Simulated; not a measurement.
# Cu_i (void) in BP (F-43m), charge 0, part 2 of 2

Aim: the structure, spin and electronic states of Cu_i (void) in BP (F-43m) with charge 0. The model is a cell of 54 host atoms with 1 Cu put in.

Plane-wave PAW DFT, r2SCAN; relaxation and single points of a defect supercell.

So far: The starting structure; Relaxing the atoms, r2SCAN.

## (3) Single point

Level of this step: plane-wave PAW DFT, r2SCAN; single point of a neutral defect supercell on the structure relaxed with r2SCAN; PAW set soft_1.

This run also reports how far each state near the gap is spread, and the spin density at the nuclei.

q0_M1.point/input.yaml

```yaml
crystal:
  checkpoint: "../q0_M1.relax.run"
  host: checkpoint
basis:
  ecutwfc: 500
  xc_grid: 2
hamiltonian:
  xc: r2scan
  pseudopotentials: { kind: paw, paw: { folder: soft_1 } }
kpoints:
  mp_grid: { grid: [2, 2, 2], shift: [0.5, 0.5, 0.5] }
magnetization:
  spin_polarized: true
  initial_magnetization: 1
  spin_locking: { lock_magnetization: hard }
scf:
  occupations: { method: fixed }
  max_iter: 100
output:
  forces: true
  eigenvalues: true
  charged_corrections:
    epsilon: 9.31
    static_epsilon: 9.42
    defect_position: [0.75, 0.083333, 0.75]
  eigenstates: { localisation: true }
  populations: true
  efg: {}
  band_densities: [{ bands: [v1, v1] }, { bands: [c1, c1] }]
  write_density: true
  write_potential: true
  volumetric_format: npy
  elf: true
checkpoint:
  read: "../q0_M1.relax.run"
  write: "../q0_M1.point.run"
  compress: false
  write_wavefunctions: false
  write_every: 100000
```

Command:

```console
$ dft run input.yaml --threads 4 --pin off --max-ram 7536MiB --backend cpu --events-out ev --progress --plain --runs-dir out
```

Numbers of over 12 decimals in the logs are rounded to 6 here.

The program printed:

```text
[...]
crystal.checkpoint: the structure is that of <dir>, a `relax` run, at its step 8: its result, under r2scan at a charge of 0 e; 55 atoms read, 0 with a starting moment; crystal.structure_sha256 for this input is
[...]
Crystal: 55 atoms, lattice volume = 630.129 Å³
Basis set: ecut = 500 eV, 16049 PW (Γ), exchange–correlation on 144×144×144 points (8 copies of the dense FFT grid, shifted against one another)
Bands: 173, of which v1, the nominal top of the filled ones, is band 118 counted from 1 (117 counted from 0)
Symmetry: 1 space group operations
[...]
k-points: 4 of 8 (time reversal used)
[...]
Stability of the state it starts from, as read at its close in the collinear treatment: not read, because the mixer in use, unlike msr1, does not test its closes by its own steps (another_mixer); its run was given moments
Starting moments: Σ|m| = 1 μB on 55 of 55 sites; this step starts from the density that it was given
[...]
SCF iter   1: F=—  HF=-31376.938078 eV  |F-HF|=—  |Δ(HF+E_count)|=         —  Δρ=8.76e-7 (↑8.76e-7 ↓8.72e-7)  dr2=1.41e-8  dr2_τ=3.62e-11  dr2_m=3.52e-12  M=1.000 μB ∫|m|=1.013 μB  β_m=1.20  ethr=1.90e-11  ⟨swp⟩=3.0  Hψ=3250  notcnv=0
[...]
SCF iter   2: F=-31376.938078 eV  HF=-31376.938078 eV  |F-HF|=2.20e-9  |Δ(HF+E_count)|=   1.78e-9  Δρ=6.58e-7 (↑6.56e-7 ↓6.58e-7)  dr2=7.92e-9  dr2_τ=2.05e-11  dr2_m=3.90e-13  M=1.000 μB ∫|m|=1.013 μB  ethr=6.00e-12  ⟨swp⟩=7.5  Hψ=6240  notcnv=0
SCF 1 converged in 2 iterations: F = -31376.938078 eV  dr2 = 7.92e-9
[...]
this state was not tested for a lower state beside it, because the mixer in use, unlike msr1, does not test its closes by its own steps (another_mixer; see scf.mixing.algorithm and scf.lower_state_search)
SCF converged after 2 iterations
Magnetization: 1.0000 μB (118.0000 up, 117.0000 down)
Absolute magnetization: 1.0141 μB (∫|ρ↑−ρ↓|, with the PAW one-centre terms)
[...]
Per-site moments (μB) at R_I (Å): [(0.00496889, 0.801851), (0.00422874, 0.806202), (0.00450592, 0.800254), [... 52 left out ...]
Free energy (F): -31376.938078 eV
[...]
Internal energy: -31376.938078 eV  (E = F + TS)
E sigma→0 (E₀):  -31376.938078 eV
Fermi energy:    11.260057 (↑ 11.260057, ↓ 9.390250) eV
[...]
--- Forces (eV/Å), atoms counted from 1 ---
  atom   1  B      0.00006566     0.00003355    -0.00007322
  atom   2  P      0.00035132     0.00014569     0.00011159
  [... 2 atoms left out ...]
  atom   5  B      0.00200840     0.00019846     0.00064615
  [... 18 atoms left out ...]
  atom  24  P     -0.00186193     0.00094759     0.00060172
  [... 11 atoms left out ...]
  atom  36  P      0.00122674    -0.00018716     0.00051920
  atom  37  B      0.00114339    -0.00065804     0.00275977
  [... 2 atoms left out ...]
  atom  40  P      0.00154734     0.00142144     0.00006354
  atom  41  B     -0.00265904    -0.00191989    -0.00215440
  [... 5 atoms left out ...]
  atom  47  B      0.00058929     0.00278155    -0.00026994
  [... 4 atoms left out ...]
  atom  52  P      0.00055595    -0.00034306    -0.00047032
  [... 1 atom left out ...]
  atom  54  P      0.00187216     0.00014322     0.00096955
  atom  55  Cu    -0.00922215    -0.00560756    -0.00637318
  max |Σ_I F_I| component: 1.51e-3 eV/Å
--- PAW observables at the nuclei: V_zz in 10²¹ V/m², potentials from the cell's mean, atoms counted from 1 ---
  [... 8 lines on atoms farther from the defect left out ...]
  atom   5  B  V_zz =    -0.391438   η = 0.2278   by run symmetry: allowed
            electrostatic potential = -325.714512 V   contact ρ = 485.044841 e/Å³   contact ρ_s (e/Å³): all electrons +0.166670, valence +0.155345
  [... 36 lines on atoms farther from the defect left out ...]
  atom  24  P  V_zz =    -2.506986   η = 0.6401   by run symmetry: allowed
[...]
atom  36  P  V_zz =    -2.726725   η = 0.5173   by run symmetry: allowed
[...]
atom  37  B  V_zz =    -0.392866   η = 0.2277   by run symmetry: allowed
[...]
atom  40  P  V_zz =    -2.502750   η = 0.6412   by run symmetry: allowed
[...]
atom  41  B  V_zz =    -0.362772   η = 0.0018   by run symmetry: allowed
[...]
atom  47  B  V_zz =    -0.393180   η = 0.2279   by run symmetry: allowed
[...]
atom  52  P  V_zz =    -2.723951   η = 0.5175   by run symmetry: allowed
[...]
atom  54  P  V_zz =    -2.501882   η = 0.6414   by run symmetry: allowed
[...]
atom  55  Cu V_zz =    +0.231076   η = 0.0390   by run symmetry: allowed
[...]
--- Band table (eV; the first three rows and the last of 8) ---
[...]
[... further k-points left out ...]
--- Löwdin populations: 55 sites ---
  site symbol       q [e]    m [muB]
     0      B      3.6486     0.0159
     1      P      4.2940     0.0130
  [... 2 atoms left out ...]
     4      B      3.7052     0.0244
  [... 18 atoms left out ...]
    23      P      4.3572     0.0115
  [... 11 atoms left out ...]
    35      P      4.3614     0.0137
    36      B      3.7052     0.0244
  [... 2 atoms left out ...]
    39      P      4.3569     0.0115
    40      B      3.7019     0.0178
  [... 5 atoms left out ...]
    46      B      3.7051     0.0244
  [... 4 atoms left out ...]
    51      P      4.3612     0.0138
  [... 1 atom left out ...]
    53      P      4.3569     0.0115
    54     Cu     18.0423     0.0223
  spilling = 0.008737 (of n_electrons = 235.000000)
--- Band densities, each state counted as filled ---
  window                                       electrons  max residual (eV)  cut levels
  bands: [v1, v1]                    1.000000 + 1.000000             1.1e-5           0
  bands: [c1, c1]                    1.000000 + 1.000000             2.7e-5           2
```

Run time: 65 s. Hardware: 4 threads of Arm Neoverse V1, shared host; peak memory 3.1 GiB; 4.2 min of CPU time.

From eigenstates.tsv, first k-point; energies on the run's zero. The participation number counts the atoms that a state is spread over, of 55; bands count from 0.

| spin | band | energy (eV) | occupation | participation | largest share on | share |
| --- | --- | --- | --- | --- | --- | --- |
| down | 111 | 8.341 | 1.00 | 35.6 | Cu55 | 0.08 |
| down | 112 | 8.607 | 1.00 | 24.5 | Cu55 | 0.14 |
| down | 113 | 8.607 | 1.00 | 24.5 | Cu55 | 0.14 |
| down | 114 | 8.652 | 1.00 | 52.1 | Cu55 | 0.04 |
| down | 115 | 9.390 | 1.00 | 53.7 | Cu55 | 0.02 |
| down | 116 | 9.390 | 1.00 | 53.7 | Cu55 | 0.02 |
| down | 117 | 11.330 | 0.00 | 50.2 | Cu55 | 0.05 |
| down | 118 | 11.442 | 0.00 | 54.2 | P26 | 0.02 |
| down | 119 | 11.442 | 0.00 | 54.2 | P52 | 0.02 |
| down | 120 | 11.761 | 0.00 | 48.5 | P8 | 0.04 |
| down | 121 | 11.767 | 0.00 | 51.4 | P46 | 0.03 |
| up | 112 | 8.591 | 1.00 | 24.8 | Cu55 | 0.14 |
| up | 113 | 8.591 | 1.00 | 24.8 | Cu55 | 0.14 |
| up | 114 | 8.626 | 1.00 | 52.2 | Cu55 | 0.04 |
| up | 115 | 9.376 | 1.00 | 53.7 | B47 | 0.02 |
| up | 116 | 9.376 | 1.00 | 53.7 | B5 | 0.02 |
| up | 117 | 11.258 | 1.00 | 49.5 | Cu55 | 0.05 |
| up | 118 | 11.402 | 0.00 | 54.5 | P16 | 0.02 |
| up | 119 | 11.402 | 0.00 | 54.5 | P10 | 0.02 |
| up | 120 | 11.703 | 0.00 | 48.3 | P8 | 0.04 |
| up | 121 | 11.725 | 0.00 | 51.1 | P46 | 0.03 |
| up | 122 | 11.725 | 0.00 | 51.1 | B5 | 0.03 |

Under r2SCAN at the first k-point of a 2×2×2 shifted mesh, the highest filled state is spin up, spread over 49 of 55 atoms, and the lowest empty one, 0.07 eV above it, is spin down, spread over 50 of 55 atoms.

Löwdin populations of the atoms near the centre, and their excess over far atoms of the same element, which can also hold differences between inequivalent host sites (the log counts sites from 0):

| atom | distance from the centre (Å) | electrons | excess |
| --- | --- | --- | --- |
| Cu55 | 0.00 | 18.042 | - |
| B41 | 2.04 | 3.702 | 0.056 |
| B5 | 2.05 | 3.705 | 0.060 |
| B37 | 2.05 | 3.705 | 0.060 |
| B47 | 2.05 | 3.705 | 0.060 |
| P54 | 2.35 | 4.357 | 0.069 |
| P52 | 2.35 | 4.361 | 0.073 |
| P36 | 2.35 | 4.361 | 0.073 |

The atoms' spheres hold 0.29 of the 1 μB, none over 0.02 μB.

Isotropic hyperfine couplings from the contact spin densities (Fermi contact term with core polarisation, no dipolar part), the largest:

| atom | isotope | distance from the centre (Å) | contact spin density (e/Å³) | A (MHz) |
| --- | --- | --- | --- | --- |
| Cu55 | 63Cu | 0.00 | 2.10 | 369.6 |
| P16 | 31P | 3.96 | 0.299 | 80.3 |
| P32 | 31P | 3.96 | 0.299 | 80.1 |
| P28 | 31P | 3.97 | 0.298 | 80.1 |
| P42 | 31P | 3.93 | 0.278 | 74.5 |
| P52 | 31P | 2.35 | 0.241 | 64.5 |
| P22 | 31P | 2.35 | 0.240 | 64.5 |
| P36 | 31P | 2.35 | 0.240 | 64.5 |
| P24 | 31P | 2.35 | 0.225 | 60.4 |
| P40 | 31P | 2.35 | 0.225 | 60.3 |

Spin density in the ac plane at fractional y = 0.083, through the centre, with atoms of Cu within 0.45 Å of it.

Ten even steps from '_' (0.000 e/Å³) to '@' (0.052 e/Å³), each cell a mean:
```
______________________________________________________
______________________________________________________
______________________________________________________
______________________________________________________
______________________________________::..____________
______________________________________==@@::__________
________________________________________====__________
..____________________________________________________
....__________________________________________________
______________________________________________________
______________________________________________________
______________________________________________________
______________________________________________________
______________________________________________________
______________________________________________________
______________________________________________________
______________________________________________________
______________________________________________________
______________________________________________________
______________________________________________________
______________________________________________________
______________________________________________________
________________________________..____________________
__________________________________....________________
```
Columns run along a (9.6 Å), rows up along c (9.6 Å). Atoms in or near the plane, at fractional coordinates: Cu at (0.75, 0.75).

Valence density in the ac plane at fractional y = 0.083, through the centre, with atoms of Cu within 0.45 Å of it. It is the smooth field of the valence electrons, not physical close to the nuclei.

Values in e/Å³, 13 rows by 16 columns, each cell a mean:
```
 1  0  0  0  1  1  0  0  0  0  1  0  0  0  0  1
 0  0  0  0  0  0  0  0  0  0  0  1  0  0  0  0
 0  0  0  0  0  0  0  0  0  0  1 13 11  1  0  0
 0  0  0  0  0  0  0  0  0  0  1 11 28  3  0  0
 1  0  0  0  1  1  0  0  0  0  1  0  1  1  0  1
 0  0  0  0  0  0  0  0  0  0  0  0  0  0  0  0
 0  0  0  0  0  0  0  0  0  0  0  0  0  0  0  0
 0  0  0  0  0  0  0  0  0  0  0  0  0  0  0  0
 0  0  0  0  1  1  0  0  0  1  1  0  0  0  0  1
 1  0  0  0  0  1  0  0  0  0  1  0  0  0  0  1
 0  0  0  0  0  0  0  0  0  0  0  0  0  0  0  0
 0  0  0  0  0  0  0  0  0  0  0  0  0  0  0  0
 0  0  0  0  1  0  0  0  0  0  0  0  0  0  0  1
```
Columns run along a (9.6 Å), rows up along c (9.6 Å). Atoms in or near the plane, at fractional coordinates: Cu at (0.75, 0.75).

Electrostatic potential energy in the ac plane at fractional y = 0.083, through the centre, with atoms of Cu within 0.45 Å of it. With pseudopotentials it is smooth inside the atoms' cores, unlike the true potential.

Ten even steps from '_' (-8 eV) to '@' (13 eV), each cell a mean:
```
--##%%@@@@@@##--__--##@@@@@@@@##==..==##%%@@@@@@##==__
==**%%@@@@@@%%##====**%%@@@@@@%%##++++**%%@@@@@@%%##++
##%%%%@@%%%%%%%%%%##%%%%@@%%%%%%%%##****##%%%%%%%%%%%%
@@@@@@@@@@%%%%@@@@@@@@@@@@@@%%%%##++....::**%%%%%%@@@@
@@@@@@@@@@@@%%@@@@@@@@@@@@@@@@%%##--________++%%%%@@@@
@@@@@@@@@@@@%%%%@@@@@@@@@@@@@@%%%%++________..**%%%%@@
%%@@@@@@@@%%######%%@@@@@@@@%%####**::________--######
**%%@@@@@@%%**==--**%%@@@@@@%%**====++--______--**++==
--##%%@@@@@@##==..--##@@@@@@@@##==..==****====**##++..
==**%%@@@@@@%%##====**%%@@@@@@%%**====##%%%%%%%%%%##++
####%%@@%%%%%%%%%%##%%%%@@%%%%%%%%%%####%%%%%%%%%%%%%%
@@@@@@@@@@%%%%@@@@@@@@@@@@%%%%%%@@@@@@@@@@@@%%%%%%@@@@
@@@@@@@@@@@@%%@@@@@@@@@@@@@@@@%%@@@@@@@@@@@@@@@@%%@@@@
@@@@@@@@@@@@%%%%@@@@@@@@@@@@@@%%%%@@@@@@@@@@@@@@%%%%@@
%%@@@@@@@@%%######%%@@@@@@@@%%######%%@@@@@@@@%%######
**%%@@@@@@%%**==--**%%@@@@@@%%##==--**%%@@@@@@%%##==--
--##@@@@@@@@##==..--##@@@@@@@@##==__--##@@@@@@@@##==__
==**%%@@@@@@%%##====**%%@@@@@@%%##====**%%@@@@@@%%##==
####%%@@%%%%%%%%%%##%%%%@@%%%%%%%%%%##%%%%@@%%%%%%%%%%
@@@@@@@@@@%%%%@@@@@@@@@@@@@@%%%%@@@@@@@@@@@@@@%%%%@@@@
@@@@@@@@@@@@%%@@@@@@@@@@@@@@@@@@@@@@@@@@@@@@@@@@%%@@@@
@@@@@@@@@@@@%%%%@@@@@@@@@@@@@@%%%%@@@@@@@@@@@@@@%%%%@@
%%@@@@@@@@%%######%%@@@@@@@@%%##**##%%@@@@@@@@%%######
**%%@@@@@@%%**----**%%@@@@@@%%**----**%%@@@@@@%%**==--
```
Columns run along a (9.6 Å; values clipped at the 3rd and 97th percentile), rows up along c (9.6 Å). Atoms in or near the plane, at fractional coordinates: Cu at (0.75, 0.75).

From the caveats of place-levels on the r2SCAN run of this state at a 2×2×2 shifted mesh, each cut to its opening words:

- charge 0 (1 μB): flagged: stability check not made

## (4) What came out

```yaml
charge: 0
total_moment: 1.00 μB, locked in the input
energy_gained_in_the_first_finished_relaxation_of_this_state_as_set_up: 2.17 eV, from the start as set up
largest_displacement_from_the_places_given_at_the_start: 0.08 Å
neighbours_of_cu55: B 2.04, B 2.05, B 2.05, B 2.05, P 2.35, P 2.35, P 2.35, P 2.35, P 2.35, P 2.35 Å
highest_filled_state_at_the_first_k_point: spin up, spread over 49 of 55 atoms
lowest_empty_state_at_the_first_k_point: 0.07 eV above it, spin down, spread over 50 of 55 atoms
```

At charge 0 the cell relaxes by 2.17 eV from its start (a figure that depends in part on that start) in its first finished relaxation; after the last one (r2SCAN) atoms stand up to 0.08 Å from the places given at the start; at the first k-point the highest filled state is spread over 49 of 55 atoms and the lowest empty one lies 0.07 eV above it. place-levels (r2SCAN) holds charge 0 at 1 μB, and puts (+1/0) at 1.44 eV above the valence top, with a gap of 1.41 eV. The energy fell by 2.169 eV from the randomly displaced start; against the sites as typed, P22 ends farthest off, by 0.08 Å, once the mean shift is taken out. Under r2SCAN the spin or a carrier reads as spread out; as far as it is, those hyperfine couplings shrink as the cell grows and aren't those of a centre alone. Keep in mind: r2SCAN makes the gap too small and tends to spread out bound carriers.

[Logs are printed without paths, hosts, clocks, repeated set-up lines and the standing remarks that a program may print on its own settings, such as how far it seeks lower states.]

[Hosts, paths, dates, database ids (printed as entryN), source tags and the programs' standing remarks are cut or masked in the printed files.]

[A defect's name tells the site on which it was built; relaxed atoms can leave that site.]

[For some hosts the program warned that the k-mesh of the response run may be too coarse for force constants and the static dielectric constant; such warnings are not shown here.]
